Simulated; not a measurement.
## GdSi2Au2: which magnetic order is lowest

Aim: find out whether GdSi2Au2 carries moments, and which collinear order costs least.

Program: an electronic-structure code. Level of theory: PBEsol with U = 6 eV on Gd f; plane-wave spin-polarised DFT, collinear, default PAW files, self-consistent single point. Results are calculated unless marked as measured.

This is a report of a sequence of runs, with most program output left out.

In doubt: couplings from runs with rigid moments are approximate, which bears on exchange couplings and what follows from them.

### 1. The starting structure

The structure is tetragonal, space group I4/mmm (No. 139). The conventional cell has a = 4.243 Å, b = 4.243 Å, c = 10.165 Å, α = 90.00°, β = 90.00°, γ = 90.00°. Gd has 8 Si at 3.20 Å and 8 Au at 3.31 Å nearest. Nearest to Si lie 1 Si at 2.24 Å and 4 Au at 2.55 Å and 4 Gd at 3.20 Å. Au has 4 Si at 2.55 Å and 4 Au at 3.00 Å and 4 Gd at 3.31 Å nearest. Farther neighbours are not listed.

Structure file:

```cif
data_structure
_symmetry_space_group_name_H-M 'P 1'
_symmetry_Int_Tables_number 1
_cell_length_a 5.9018
_cell_length_b 5.9018
_cell_length_c 5.9018
_cell_angle_alpha 137.865
_cell_angle_beta 137.865
_cell_angle_gamma 61.109
_cell_volume 91.50
loop_
_atom_site_label
_atom_site_type_symbol
_atom_site_fract_x
_atom_site_fract_y
_atom_site_fract_z
_atom_site_occupancy
Gd1 Gd 0.00000 0.00000 0.00000 1
Si2 Si 0.39000 0.39000 0.00000 1
Si3 Si 0.61000 0.61000 0.00000 1
Au4 Au 0.75000 0.25000 0.50000 1
Au5 Au 0.25000 0.75000 0.50000 1
```

### 2. Order 1, typed as ferro +

The first start has every moment pointing the same way.

The input, input.yaml:

```yaml
crystal:
  lattice:
    - [-2.1215, 2.1215, 5.08235]
    - [2.1215, -2.1215, 5.08235]
    - [2.1215, 2.1215, -5.08235]
  atoms:
    - { symbol: Gd, position: [0.0, 0.0, 0.0], spin: 7.0 }
    - { symbol: Si, position: [0.39, 0.39, 0.0] }
    - { symbol: Si, position: [0.61, 0.61, 0.0] }
    - { symbol: Au, position: [0.75, 0.25, 0.5] }
    - { symbol: Au, position: [0.25, 0.75, 0.5] }
magnetization:
  spin_polarized: true
kpoints:
  mp_grid: { grid: [12, 12, 12] }
hamiltonian:
  xc: pbesol
  hubbard:
    sites: [{ species: Gd, l: f, u_eff: 6.0 }]
    projectors: ortho-atomic
scf:
  occupations: { method: fermi_dirac, width: 0.15 }
checkpoint:
  write: ground.run
  compress: false
  write_wavefunctions: false
  write_every: 100000
```

Started as:

```console
$ dft run input.yaml --threads 4 --pin off --max-ram 8192MiB --backend cpu --events-out ev --progress --plain --runs-dir out
```

Elapsed: 14 s, on 4 threads of Intel Xeon 6975P-C (Granite Rapids), shared host; peak memory 1.4 GiB; 52 s of CPU time.

Site moment by atom:

```
atom  site moment (μB)
 Gd1              7.09
 Si2             -0.02
 Si3             -0.02
 Au4             -0.01
 Au5             -0.01
```

The run ends ferromagnetic, with moments up to 7.09 μB.

### 3. Order 2, typed as antiferro q=(0,0,1/2) +−

Wavevectors q are in fractions of the reciprocal vectors of the first cell as typed.

Opposed moments come next; the k mesh has the same density, so that energies compare.

The cell is doubled to 10 atoms to hold this order.

input.yaml, the sections that differ from step 2:

```yaml
crystal:
  lattice:
    - [-2.1215, 2.1215, 5.08235]
    - [2.1215, -2.1215, 5.08235]
    - [4.243, 4.243, -10.1647]
  atoms:
    - { symbol: Gd, position: [0.0, 0.0, 0.0], spin: 7.0 }
    - { symbol: Gd, position: [0.0, 0.0, 0.5], spin: -7.0 }
    - { symbol: Si, position: [0.39, 0.39, 0.0] }
    - { symbol: Si, position: [0.39, 0.39, 0.5] }
    - { symbol: Si, position: [0.61, 0.61, 0.0] }
    - { symbol: Si, position: [0.61, 0.61, 0.5] }
    - { symbol: Au, position: [0.75, 0.25, 0.25] }
    - { symbol: Au, position: [0.75, 0.25, 0.75] }
    - { symbol: Au, position: [0.25, 0.75, 0.25] }
    - { symbol: Au, position: [0.25, 0.75, 0.75] }
kpoints:
  mp_grid: { grid: [12, 12, 6] }
# magnetization, hamiltonian, scf, checkpoint: as in step 2
```

Run time: 45 s. Hardware: 4 threads; peak memory 3.7 GiB.

Site moment by atom:

```
atom  site moment (μB)
 Gd1              7.10
 Gd2             -7.10
 Si3              0.00
 Si4              0.00
 Si5              0.00
 Si6              0.00
 Au7              0.00
 Au8              0.00
 Au9              0.00
Au10              0.00
```

The run ends antiferromagnetic, with moments up to 7.10 μB, 0.667 meV an atom below the first run in free energy.

### 4. Order 3, typed as antiferro q=(1/2,1/2,1/2) +−

A self-consistent run from these starting moments shows which magnetic state they lead to.

The cell is doubled to 10 atoms to hold this order.

This run holds the same structure in another cell (a 5.902 → 11.804 Å, b 5.902 → 10.165 Å, c 11.804 → 4.243 Å, α 137.9 → 90.0°, β 137.9 → 68.9°, γ 61.1 → 30.6°).

input.yaml, the sections that differ from step 3:

```yaml
crystal:
  lattice:
    - [-4.243, 4.243, 10.1647]
    - [0.0, 0.0, 10.1647]
    - [0.0, 4.243, 0.0]
  atoms:
    - { symbol: Gd, position: [0.0, 0.0, 0.0], spin: 7.0 }
    - { symbol: Gd, position: [0.5, 0.0, 0.0], spin: -7.0 }
    - { symbol: Si, position: [0.0, 0.39, 0.0] }
    - { symbol: Si, position: [0.5, 0.39, 0.0] }
    - { symbol: Si, position: [0.0, 0.61, 0.0] }
    - { symbol: Si, position: [0.5, 0.61, 0.0] }
    - { symbol: Au, position: [0.0, 0.25, 0.5] }
    - { symbol: Au, position: [0.5, 0.25, 0.5] }
    - { symbol: Au, position: [0.5, 0.75, 0.5] }
    - { symbol: Au, position: [0.0, 0.75, 0.5] }
kpoints:
  mp_grid: { grid: [6, 12, 12] }
# magnetization, hamiltonian, scf, checkpoint: as in step 3
```

Wall time 31 s (4 threads); peak memory 2.6 GiB.

Site moment by atom:

```
atom  site moment (μB)
 Gd1              7.10
 Gd2             -7.10
 Si3              0.01
 Si4             -0.01
 Si5              0.01
 Si6             -0.01
 Au7              0.00
 Au8              0.00
 Au9              0.00
Au10              0.00
```

The run ends antiferromagnetic, with moments up to 7.10 μB, 0.366 meV an atom below the first run in free energy.

### 5. Run 4 (antiferro q=(0,1/2,0) +−)

The density is converged from the given moments; the state reached depends on that start.

The cell is doubled to 10 atoms to hold this order.

This run holds the same structure in another cell (a 11.804 → 5.902 Å, b 10.165 → 11.804 Å, c 4.243 → 5.902 Å, α 90.0 → 137.9°, β 68.9 → 137.9°, γ 30.6 → 61.1°).

input.yaml, the sections that differ from step 4:

```yaml
crystal:
  lattice:
    - [-2.1215, 2.1215, 5.08235]
    - [4.243, -4.243, 10.1647]
    - [2.1215, 2.1215, -5.08235]
  atoms:
    - { symbol: Gd, position: [0.0, 0.0, 0.0], spin: 7.0 }
    - { symbol: Gd, position: [0.0, 0.5, 0.0], spin: -7.0 }
    - { symbol: Si, position: [0.39, 0.195, 0.0] }
    - { symbol: Si, position: [0.39, 0.695, 0.0] }
    - { symbol: Si, position: [0.61, 0.305, 0.0] }
    - { symbol: Si, position: [0.61, 0.805, 0.0] }
    - { symbol: Au, position: [0.75, 0.125, 0.5] }
    - { symbol: Au, position: [0.75, 0.625, 0.5] }
    - { symbol: Au, position: [0.25, 0.375, 0.5] }
    - { symbol: Au, position: [0.25, 0.875, 0.5] }
kpoints:
  mp_grid: { grid: [12, 6, 12] }
# magnetization, hamiltonian, scf, checkpoint: as in step 4
```

Run time: 74 s. Hardware: 4 threads; peak memory 5.4 GiB.

The run ends antiferromagnetic, with moments up to 7.11 μB, 1.28 meV an atom below the first run in free energy.

### 6. Ranking

Lowest of the starts tried; no proof of the ground state. Ranking, by row:

```
                 typed order        final state  order kept  energy over the lowest (meV an atom)  energy (meV a magnetic atom)  largest moment (μB)  net moment (μB a cell)  atoms
    antiferro q=(0,1/2,0) +-  antiferromagnetic         yes                                     0                             0                7.111                       0     10
    antiferro q=(0,0,1/2) +-  antiferromagnetic         yes                                 0.616                         3.079                7.103                       0     10
antiferro q=(1/2,1/2,1/2) +-  antiferromagnetic         yes                                 0.916                         4.581                7.097                       0     10
                     ferro +      ferromagnetic         yes                                 1.282                         6.412                7.089                   7.092      5
```

### 7. Against a Heisenberg model

Couplings from a run on the lowest state (rigid moments), the nearest shells, then any above a tenth of the largest J:

```
 pair  distance (Å)  mean J (meV)  range within the shell (meV)
Gd–Gd          4.24        -0.237                         0.051
Gd–Gd          5.90       -0.0831                             0
Gd–Gd          6.00        -0.456                             0
Gd–Gd          8.42       -0.0103                             0
Gd–Gd          8.49       -0.0691                             0
Gd–Gd          9.49       -0.0401                             0
Gd–Gd         10.16        0.0165                             0
Gd–Gd         10.34        4.6e-4                             0
```

With E = −Σ J e·e over ordered pairs, summed pair by pair out to 11.80 Å, the orders cost (meV a magnetic atom):

```
                 typed order  self-consistent  from the couplings
    antiferro q=(0,1/2,0) +-              0.0                 0.0
    antiferro q=(0,0,1/2) +-              3.1                 2.4
antiferro q=(1/2,1/2,1/2) +-              4.6                 4.2
                     ferro +              6.4                 5.8
```

### 8. Results

| Quantity | Value |
| --- | --- |
| lowest state found | antiferromagnetic (typed antiferro q=(0,1/2,0) +−) |
| largest site moment in that state | 7.11 μB |
| net moment a cell in that state | 0 μB |
| next state | antiferromagnetic, 3.08 meV a magnetic atom higher |

Of the runs that finished, the antiferromagnetic state from the start «antiferro q=(0,1/2,0) +−» lies lowest, with moments up to 7.11 μB, 3.1 meV a magnetic atom below the next, another antiferromagnetic state. The moments on Gd change by no more than 1 % between the orders, so they keep their size. The couplings rank the orders as the self-consistent runs do; the largest miss is 0.698 meV, on an order at 3.08 meV.

**Limits.** Only free energies at a smearing of 0.15 eV are compared; with states at the Fermi level the differences shift at zero width. Only 4 distinct end states were reached, which is no proof of the ground state: further patterns and wavevectors are not in the ranking. The cell is a database entry; whether it is the phase that this substance takes at low temperature was not checked, so the results belong to this structure alone. The 4f shell is half filled, so it carries no orbital moment to first order.

[Logs and program files are shortened in this print: banners, set-up blocks, solver, clock and traceback lines can be left out without a mark of their own.]

[Logs are printed without paths, hosts, clocks, repeated set-up lines and the standing remarks that a program may print on its own settings, such as how far it seeks lower states.]

[Hosts, paths, dates, database ids (printed as entryN), source tags and the programs' standing remarks are cut or masked in the printed files.]

[Where a cell is said to come from a database of computed structures, the database is the Materials Project.]
